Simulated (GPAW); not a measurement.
# Near-edge structure at the N K edge of SrN2 (I4/mmm)

What does one-electron theory with a core hole give for the N K edge of SrN2 (I4/mmm)?

Method: X-ray absorption from dipole matrix elements to empty bands, plane-wave PAW LDA, in GPAW 26.7.0.

## (1) Set-up

The structure is tetragonal, space group I4/mmm (No. 139). The conventional cell has a = 3.812 Å, b = 3.812 Å, c = 6.283 Å, α = 90.00°, β = 90.00°, γ = 90.00°. Sr has 10 N at 2.53 to 2.76 Å nearest. N has 1 N at 1.23 Å and 5 Sr at 2.53 to 2.76 Å nearest. Farther neighbours and most contacts between anions are not listed.

## (2) Ground state of the crystal

The ground state comes first: it tells whether the system has a gap, which decides how the excited electron is treated.

scf.py reads:

```python
import numpy as np
from ase import Atoms
from ase.parallel import parprint, paropen
from gpaw import GPAW, PW, FermiDirac, Mixer, MixerDif, setup_paths
from gpaw.test import gen
setup_paths.insert(0, '.')
gen('N', name='nch1s', xcname='LDA', corehole=(1, 0, 0), write_xml=True)
from gpaw.mpi import world
world.barrier()

atoms = Atoms('SrN2',
    cell=[[-1.90595, 1.90595, 3.1413],
     [1.90595, -1.90595, 3.1413],
     [1.90595, 1.90595, -3.1413]],
    scaled_positions=[[0, 0, 0],
     [0.5976, 0.5976, 0],
     [0.4024, 0.4024, 0]],
    pbc=True)
atoms.calc = calc = GPAW(legacy_gpaw=True, mode=PW(500, force_complex_dtype=True), xc='LDA', setups={1: 'nch1s'},
    kpts={'size': (9, 9, 9), 'gamma': True}, occupations=FermiDirac(0.05),
    charge=0, mixer=Mixer(0.1, 5, 50), maxiter=150,
    convergence={'density': 0.0001, 'eigenstates': 1e-6}, txt='scf.txt')
energy = atoms.get_potential_energy() + calc.get_reference_energy()
ef = calc.get_fermi_level()
out = dict(energy=energy, fermi=ef, forces=atoms.get_forces().tolist())
parprint(f'all-electron energy {energy:.4f} eV, Fermi level {ef:.4f} eV')
ev = np.array([[calc.get_eigenvalues(k, s) for k in range(len(calc.get_ibz_k_points()))] for s in range(calc.get_number_of_spins())])
out['homo'], out['lumo'], out['counts'] = ev[ev < ef].max(), ev[ev > ef].min(), sorted(set((ev < ef).sum((0, 2)).tolist()))
out['filled'] = (ev[:, 0] < ef).sum(1).tolist()
import json
with paropen('out.json', 'w') as f:
    json.dump(out, f)
```

Started as:

```bash
OMP_NUM_THREADS=1 mpirun -n 4 gpaw python scf.py
```

Numbers of over 12 decimals in the logs are rounded to 6 here.

The program printed:

```text
Input parameters:
  convergence: {density: 0.0001,
                eigenstates: 1e-06}
  kpts: {gamma: True,
         size: (9, 9, 9)}
  maxiter: 150
  mixer: {backend: pulay,
          beta: 0.1,
          method: separate,
          nmaxold: 5,
          weight: 50}
  mode: {ecut: 500.0,
         force_complex_dtype: True,
         name: pw}
  occupations: {fixmagmom: False,
                name: fermi-dirac,
                width: 0.05}
  setups: {1: nch1s}

Initialize ...

[... PAW data sets ...]

Reference energy: -89338.483951  # eV

Spin-paired calculation

[... convergence settings ...]
Symmetries present (total): 8
  [... symmetry matrices ...]

729 k-points: 9 x 9 x 9 Monkhorst-Pack grid
75 k-points in the irreducible part of the Brillouin zone
       k-points in crystal coordinates                weights
   0:     0.00000000    0.00000000    0.00000000          1/729
   1:     0.11111111   -0.11111111    0.00000000          4/729
   2:     0.11111111   -0.11111111    0.11111111          4/729
   3:     0.11111111    0.00000000    0.00000000          8/729
   4:     0.11111111    0.11111111   -0.11111111          2/729
   5:     0.22222222   -0.22222222    0.00000000          4/729
   6:     0.22222222   -0.22222222    0.11111111          8/729
   7:     0.22222222   -0.22222222    0.22222222          4/729
   8:     0.22222222   -0.11111111    0.00000000         16/729
   9:     0.22222222   -0.11111111    0.11111111          8/729
          ...
  74:     0.44444444    0.44444444    0.44444444          8/729

Wave functions: Plane wave expansion
  Cutoff energy: 500.000 eV
  Number of coefficients (min, max): 1132, 1178
  Pulay-stress correction: 0.000000 eV/Ang^3 (de/decut=0.000000)
  Using FFTW library
  Wavefunction extrapolation:
    Improved wavefunction reuse through dual PAW basis

Occupation numbers: Fermi-Dirac:
  width: 0.0500  # eV

Eigensolver
   Davidson(niter=2)

Densities:
  Coarse grid: 24*24*24 grid
  Fine grid: 48*48*48 grid
  Total Charge: 0.000000

Density mixing:
  Method: separate
  Backend: pulay
  Linear mixing parameter: 0.1
  old densities: 5
  Width of damping distribution: 1.1
  Damping of long wavelength oscillations: 50

[... Hamiltonian set-up ...]
Number of atoms: 3
Number of atomic orbitals: 13
Number of bands in calculation: 13
Number of valence electrons: 20
Bands to converge: occupied

... initialized

Initializing position-dependent things.

Density initialized from atomic densities
Creating initial wave functions:
  13 bands from LCAO basis set

       N
       N

       Sr

Atomic positions and initial magnetic moments

Positions:
   0 Sr     0.000000    0.000000    0.000000    ( 0.0000,  0.0000,  0.0000)
   1 N      0.000000   -0.000000    3.754482    ( 0.0000,  0.0000,  0.0000)
   2 N     -0.000000    0.000000    2.528118    ( 0.0000,  0.0000,  0.0000)

Unit cell:
           periodic     x           y           z      points  spacing
  1. axis:    yes   -1.905950    1.905950    3.141300    24     0.1358
  2. axis:    yes    1.905950   -1.905950    3.141300    24     0.1358
  3. axis:    yes    1.905950    1.905950   -3.141300    24     0.1123

  Lengths:   4.139210   4.139210   4.139210
  Angles:  125.166114 125.166114  81.263073

Effective grid spacing dv^(1/3) = 0.1489

iter:   1   -21.540561
iter:   2   -21.303270   -0.53  -1.06
iter:   3   -20.983054   -0.61  -1.18
iter:   4   -21.000661   -1.18  -1.46
iter:   5   -20.972783   -2.11  -1.66
iter:   6   -20.973145   -2.94  -2.36
iter:   7   -20.975346c  -2.71  -2.42
iter:   8   -20.971398c  -3.27  -2.38
iter:   9   -20.971445c  -4.15  -3.13
iter:  10   -20.971565c  -4.50  -3.27
iter:  11   -20.971471c  -4.49  -3.19
iter:  12   -20.971480c  -5.01  -4.41c
iter:  13   -20.971486c  -5.11  -4.34c
iter:  14   -20.971492c  -5.38  -4.09c
iter:  15   -20.971494c  -5.70  -3.92
iter:  16   -20.971495c  -5.82  -3.95
iter:  17   -20.971498c  -5.82  -4.03c
iter:  18   -20.971499c  -6.14c -4.74c

Converged after 18 iterations.

Dipole moment: (-0.000000, -0.000000, -0.000000) |e|*Ang

Energy contributions relative to reference atoms: (reference = -89338.483951)

Kinetic:        +11.342918
Potential:       -8.499994
External:        +0.000000
XC:             -23.333634
Entropy (-ST):   -0.012784
Local:           -0.474396
SIC:             +0.000000
--------------------------
Free energy:    -20.977891
Extrapolated:   -20.971499

Showing only first 2 kpts
 Kpt  Band  Eigenvalues  Occupancy
  0     8      0.78592    2.00000
  0     9      6.29343    2.00000
  0    10      6.29343    2.00000
  0    11      9.37264    0.00000

  1     8      0.74728    2.00000
  1     9      6.02729    2.00000
  1    10      6.65066    2.00000
  1    11      9.86426    0.00000

Fermi level: 7.30041

No gap
No difference between direct/indirect transitions

Forces in eV/Ang:
  0 Sr   -0.00000    0.00000    0.00000
  1 N     0.00000    0.00000    0.72296
  2 N     0.00000    0.00000   -0.72296
Scalar-relativistic atomic LDA calculation for N (Nitrogen, Z=7)
Core hole in 1s state (1s occupation: 2.0)
300 radial gridpoints.
|------------------------------------------------|
|------------------------------------------------|
[... the atom generator's iteration count ...]

Energy contributions:
-------------------------
Kinetic:      +53.816217
XC:            -6.142385
Potential:   -101.727472
-------------------------
Total:        -54.053639

state      eigenvalue         ekin         rmax
-----------------------------------------------
1s^2.0 :   -14.019608    21.782698        0.149
2s^2.0 :    -0.676924     2.368146        1.016
2p^3.0 :    -0.265967     1.838177        0.965
-----------------------------------------------
(units: Bohr and Hartree)

Generating PAW setup
Kinetic energy of the core from tauc = 43.592016
Cutoffs:
rc(s)=1.140
rc(p)=1.000
rc(d)=1.090
rc(vbar)=1.120
rc(comp)=1.090
rc(nct)=1.140

Kinetic energy of the core states: 43.565395
Charge: 0.0
Core electrons: 2.0
Valence electrons: 5.0
Pseudo-core charge: 0.013034
Shape function alpha=8.417
Pseudo-electron charge 5.012684
state    eigenvalue         norm
--------------------------------
2s(2) :    -0.676924     1.071713
*s    :     0.323076
2p(3) :    -0.265967     0.952074
*p    :     0.734033
*d    :     0.000000
--------------------------------

Diagonalizing with gridspacing h=0.050

state   all-electron     PAW
-------------------------------
2s:      -0.676924    -0.677975
2p:      -0.265967    -0.268121
*d:                    0.048644
*f:                    0.076426
-------------------------------
all-electron energy -89359.4554 eV, Fermi level 7.3004 eV
```

Run time: 9.9 s. Hardware: 4 MPI ranks of Intel Xeon Platinum 8488C (Sapphire Rapids), shared host; peak memory 0.18 GiB; 39 s of CPU time.

The mesh shows no gap, so the system is treated as a metal and the core electron is put at the Fermi level (neutral cell).

## (3) Spectrum without a core hole, N atom 2

Without a hole the spectrum is the empty density of states of the right symmetry on the absorber, weighted by matrix elements. It needs only the small cell and serves as the baseline. The data set with a hole of occupation 0 only carries the core orbital.

The absorber has 1 N at 1.23 Å, 1 Sr at 2.53 Å and 4 Sr at 2.76 Å (distorted octahedral, site symmetry 4mm).

xas.py reads:

```python
import numpy as np
from ase import Atoms
from ase.parallel import parprint, paropen
from gpaw import GPAW, PW, FermiDirac, Mixer, MixerDif, setup_paths
from gpaw.test import gen
setup_paths.insert(0, '.')
gen('N', name='nch1s', xcname='LDA', corehole=(1, 0, 0), write_xml=True)
from gpaw.mpi import world
world.barrier()

atoms = Atoms('SrN2',
    cell=[[-1.90595, 1.90595, 3.1413],
     [1.90595, -1.90595, 3.1413],
     [1.90595, 1.90595, -3.1413]],
    scaled_positions=[[0, 0, 0],
     [0.5976, 0.5976, 0],
     [0.4024, 0.4024, 0]],
    pbc=True)
atoms.calc = calc = GPAW(legacy_gpaw=True, mode=PW(500, force_complex_dtype=True), xc='LDA', setups={1: 'nch1s'},
    kpts={'size': (12, 12, 12), 'gamma': True}, occupations=FermiDirac(0.1),
    charge=0, mixer=Mixer(0.1, 5, 50), maxiter=150,
    convergence={'density': 0.0001, 'eigenstates': 1e-6}, txt='scf.txt')
energy = atoms.get_potential_energy() + calc.get_reference_energy()
ef = calc.get_fermi_level()
out = dict(energy=energy, fermi=ef, forces=atoms.get_forces().tolist())
parprint(f'all-electron energy {energy:.4f} eV, Fermi level {ef:.4f} eV')
ev = np.array([[calc.get_eigenvalues(k, s) for k in range(len(calc.get_ibz_k_points()))] for s in range(calc.get_number_of_spins())])
out['homo'], out['lumo'], out['counts'] = ev[ev < ef].max(), ev[ev > ef].min(), sorted(set((ev < ef).sum((0, 2)).tolist()))
out['filled'] = (ev[:, 0] < ef).sum(1).tolist()

from ase.units import Ha
from gpaw.xas import dipole_matrix_elements
nb = int(calc.get_number_of_electrons() / 2) + 30
top = nb
nscf = calc.fixed_density(kpts={'size': (7, 7, 7), 'gamma': True},
    convergence={'eigenstates': 1.0}, txt='nscf.txt')
nscf.diagonalize_full_hamiltonian(nbands=nb)
cell = atoms.cell.array
ops = [cell.T @ U.T @ np.linalg.inv(cell.T) for U in nscf.wfs.kd.symmetry.op_scc]
E = np.arange(-25, 34, 0.1)
fwhm = np.interp(E, [4, 25], [0.9, 3.5])
Y, X, zero, highest = 0, 0, 1e9, 1e9
for spin in range(nscf.get_number_of_spins()):
    wfs = nscf.wfs
    mine = wfs.bd.get_slice()  # this rank's bands
    A = dipole_matrix_elements(wfs.setups[1])
    eps = np.zeros((wfs.kd.nibzkpts, nb))
    d = np.zeros((3, A.shape[1], wfs.kd.nibzkpts, nb), complex)
    for kpt in wfs.kpt_u:
        if kpt.s == spin and 1 in kpt.P_ani:
            eps[kpt.k, mine] = kpt.eps_n * Ha
            d[:, :, kpt.k, mine] = (kpt.weight * wfs.nspins / 2) ** 0.5 * np.inner(A, kpt.P_ani[1])
    world.sum(eps)
    world.sum(d)
    T = np.einsum('amkn,bmkn->abkn', d, d.conj()).real
    T = sum(np.einsum('ai,ijkn,bj->abkn', R, T, R) for R in ops) / len(ops)
    empty = eps > ef
    zero, highest = min(zero, eps[empty].min()), min(highest, eps[:, top - 1].min())
    lines = [(eps, T, empty)] if spin == 0 else lines + [(eps, T, empty)]
for eps, T, empty in lines:
    f = np.einsum('aakn->akn', T).reshape(3, -1)
    x = eps.ravel() - zero
    w = np.interp(x, E, fwhm) / 2.35482
    g = np.exp(-0.5 * ((E[:, None] - x) / w) ** 2) / (w * (2 * np.pi) ** 0.5)
    Y = Y + (f * empty.ravel()) @ g.T
    X = X + (f * ~empty.ravel()) @ g.T
out.update(E=E.round(2).tolist(), xas=Y.tolist(), xes=X.tolist(), zero=zero, valid=highest - zero, nk=len(eps), nb=nb)
for i in range(0, len(E), 10):
    parprint(f'{E[i]:7.2f}', *(f'{v:10.3e}' for v in Y[:, i]))
import json
with paropen('out.json', 'w') as f:
    json.dump(out, f)
```

Started as:

```bash
OMP_NUM_THREADS=1 mpirun -n 4 gpaw python xas.py
```

The program printed:

```text
Input parameters:
  convergence: {density: 0.0001,
                eigenstates: 1e-06}
  kpts: {gamma: True,
         size: (12, 12, 12)}
  maxiter: 150
  mixer: {backend: pulay,
          beta: 0.1,
          method: separate,
          nmaxold: 5,
          weight: 50}
  mode: {ecut: 500.0,
         force_complex_dtype: True,
         name: pw}
  occupations: {fixmagmom: False,
                name: fermi-dirac,
[...]
*p    :     0.734033
*d    :     0.000000
--------------------------------

Diagonalizing with gridspacing h=0.050

state   all-electron     PAW
-------------------------------
2s:      -0.676924    -0.677975
2p:      -0.265967    -0.268121
*d:                    0.048644
*f:                    0.076426
-------------------------------
all-electron energy -89359.4583 eV, Fermi level 7.2875 eV
[...]
32.00  1.034e-04  1.034e-04  8.352e-05
  33.00  9.492e-05  9.492e-05  7.167e-05
[key lines of the parts left out:]
Converged after 18 iterations.
Dipole moment: (0.000000, -0.000000, -0.000000) |e|*Ang
Free energy:    -20.998652
Fermi level: 7.28746
```

Elapsed: 41 s, on 4 MPI ranks; peak memory 0.38 GiB; 2.7 min of CPU time.

The N K spectrum, N atom 2, no core hole (energy from the lowest empty level; intensity scaled to a mean of 1 over the first 20 eV; polarised curves are means over the symmetry-equivalent atoms):

```tsv
E (eV)	isotropic	ε ⊥ c	ε ∥ c
-2.0	0.00	0.00	0.00
-1.5	0.00	0.00	0.00
-1.0	0.02	0.02	0.00
-0.5	0.37	0.54	0.01
0.0	1.98	2.95	0.04
0.5	3.54	5.29	0.05
1.0	2.70	4.04	0.02
1.5	0.86	1.29	0.00
2.0	0.16	0.23	0.01
2.5	0.15	0.20	0.04
3.0	0.28	0.39	0.07
3.5	0.47	0.65	0.12
4.0	0.54	0.73	0.14
4.5	0.68	0.95	0.15
5.0	0.99	1.38	0.20
5.5	1.56	2.19	0.31
6.0	2.13	2.87	0.63
6.5	2.09	2.64	0.99
7.0	1.43	1.69	0.90
7.5	0.78	0.87	0.59
8.0	0.45	0.46	0.41
8.5	0.36	0.37	0.33
9.0	0.37	0.42	0.28
9.5	0.42	0.48	0.29
10.0	0.49	0.55	0.38
10.5	0.60	0.63	0.54
11.0	0.71	0.69	0.74
11.5	0.76	0.68	0.92
12.0	0.74	0.60	1.03
12.5	0.68	0.47	1.10
13.0	0.67	0.36	1.29
13.5	0.76	0.31	1.68
14.0	0.92	0.31	2.15
14.5	1.08	0.35	2.56
15.0	1.20	0.40	2.79
15.5	1.26	0.46	2.85
16.0	1.29	0.54	2.79
16.5	1.28	0.61	2.63
17.0	1.23	0.67	2.36
17.5	1.14	0.72	1.98
18.0	1.04	0.78	1.56
18.5	0.95	0.83	1.19
19.0	0.90	0.89	0.92
19.5	0.85	0.90	0.76
20.0	0.80	0.86	0.67
20.5	0.72	0.76	0.63
21.0	0.64	0.65	0.61
21.5	0.57	0.54	0.62
22.0	0.53	0.47	0.67
22.5	0.53	0.43	0.74
23.0	0.56	0.42	0.83
23.5	0.60	0.44	0.92
24.0	0.65	0.47	1.01
24.5	0.71	0.51	1.09
25.0	0.76	0.56	1.16
25.5	0.80	0.60	1.21
26.0	0.82	0.63	1.21
26.5	0.82	0.64	1.18
27.0	0.80	0.65	1.11
27.5	0.77	0.66	1.01
28.0	0.73	0.65	0.89
28.5	0.70	0.65	0.78
29.0	0.66	0.65	0.68
29.5	0.63	0.65	0.61
30.0	0.61	0.64	0.56
30.5	0.60	0.63	0.53
```

Main maxima below 24 eV (height): 0.6 eV (3.58), 6.2 eV (2.21), 11.6 eV (0.77) and 16.2 eV (1.29). A K edge sees empty p states on the absorber.

The same matrix elements for filled bands give the N K emission of N atom 2 (ground-state approximation; energy from the lowest empty level, largest value 1):

```tsv
E (eV)	emission
-24.00	0.00
-23.25	0.01
-22.50	0.15
-21.75	0.05
-21.00	0.00
-20.25	0.00
-19.50	0.00
-18.75	0.00
-18.00	0.01
-17.25	0.02
-16.50	0.00
-15.75	0.00
-15.00	0.00
-14.25	0.00
-13.50	0.00
-12.75	0.00
-12.00	0.00
-11.25	0.02
-10.50	0.08
-9.75	0.03
-9.00	0.00
-8.25	0.09
-7.50	0.68
-6.75	0.97
-6.00	0.52
-5.25	0.04
-4.50	0.00
-3.75	0.00
-3.00	0.01
-2.25	0.05
-1.50	0.13
-0.75	0.24
0.00	0.17
0.75	0.01
1.50	0.00
2.25	0.00
3.00	0.00
```

Emission maxima: -22.4 eV (0.16), -10.4 eV (0.09), -7.0 eV (1.00) and -0.4 eV (0.25).

## (4) Supercell without a hole, the energy reference

The photon energy needs a difference of total energies, so the cell and mesh of the coming hole run are first run without a hole.

Changes to scf.py since step 2:

```diff
@@ -10,12 +10,24 @@
 
-atoms = Atoms('SrN2',
-    cell=[[-1.90595, 1.90595, 3.1413],
-     [1.90595, -1.90595, 3.1413],
-     [1.90595, 1.90595, -3.1413]],
+atoms = Atoms('Sr5N10',
+    cell=[[0, 0, -6.2826],
+     [1.90595, 5.71785, -3.1413],
+     [5.71785, -1.90595, -3.1413]],
     scaled_positions=[[0, 0, 0],
-     [0.5976, 0.5976, 0],
-     [0.4024, 0.4024, 0]],
+     [0.2, 0.4, 0.2],
+     [0.6, 0.2, 0.6],
+     [0.4, 0.8, 0.4],
+     [0.8, 0.6, 0.8],
+     [0.4024, 0, 0],
+     [0.6024, 0.4, 0.2],
+     [0.0024, 0.2, 0.6],
+     [0.8024, 0.8, 0.4],
+     [0.2024, 0.6, 0.8],
+     [0.5976, 0, 0],
+     [0.7976, 0.4, 0.2],
+     [0.1976, 0.2, 0.6],
+     [0.9976, 0.8, 0.4],
+     [0.3976, 0.6, 0.8]],
     pbc=True)
-atoms.calc = calc = GPAW(legacy_gpaw=True, mode=PW(500, force_complex_dtype=True), xc='LDA', setups={1: 'nch1s'},
-    kpts={'size': (9, 9, 9), 'gamma': True}, occupations=FermiDirac(0.05),
+atoms.calc = calc = GPAW(legacy_gpaw=True, mode=PW(500, force_complex_dtype=True), xc='LDA', setups={5: 'nch1s'},
+    kpts={'size': (3, 3, 3), 'gamma': True}, occupations=FermiDirac(0.1),
     charge=0, mixer=Mixer(0.1, 5, 50), maxiter=150,
```

Started as:

```bash
OMP_NUM_THREADS=1 mpirun -n 4 gpaw python scf.py
```

The program printed:

```text
Input parameters:
  convergence: {density: 0.0001,
                eigenstates: 1e-06}
  kpts: {gamma: True,
         size: (3, 3, 3)}
  maxiter: 150
  mixer: {backend: pulay,
          beta: 0.1,
          method: separate,
          nmaxold: 5,
          weight: 50}
  mode: {ecut: 500.0,
         force_complex_dtype: True,
         name: pw}
  occupations: {fixmagmom: False,
                name: fermi-dirac,
[...]
warnings.warn('Using symmetrized grid: ({},{},{}).\n'.format(*N_c))
<dir> UserWarning: Initial realspace grid (35,36,36) inconsistent with symmetries.
  warnings.warn(
<dir> UserWarning: Using symmetrized grid: (36,36,36).

  warnings.warn('Using symmetrized grid: ({},{},{}).\n'.format(*N_c))
<dir> UserWarning: Using symmetrized grid: (36,36,36).

  warnings.warn('Using symmetrized grid: ({},{},{}).\n'.format(*N_c))
all-electron energy -446797.2269 eV, Fermi level 7.3340 eV
[key lines of the parts left out:]
Converged after 16 iterations.
Dipole moment: (0.000000, -0.000000, -0.000000) |e|*Ang
Free energy:   -104.937126
Fermi level: 7.33401
```

It took 16 s on 4 MPI ranks; peak memory 0.25 GiB.

Reference energy: -446797.227 eV with the cores included.

[end of part 1 of 3]

[Banner, clock and machine lines of the logs are left out without a mark of their own.]

[Logs are printed without paths, hosts, clocks, repeated set-up lines and the standing remarks that a program may print on its own settings, such as how far it seeks lower states.]

[Hosts, paths, dates, database ids (printed as entryN), source tags and the programs' standing remarks are cut or masked in the printed files.]

[Lists of maxima count a maximum above −3 eV only where it reaches 4 % of the highest in the window and stands out from its surroundings by 2 % of it (1.5 % where it reaches 55 %); shoulders and weaker maxima are passed over, and of the rest the first, up to two pre-edge ones and the few strongest are named.]
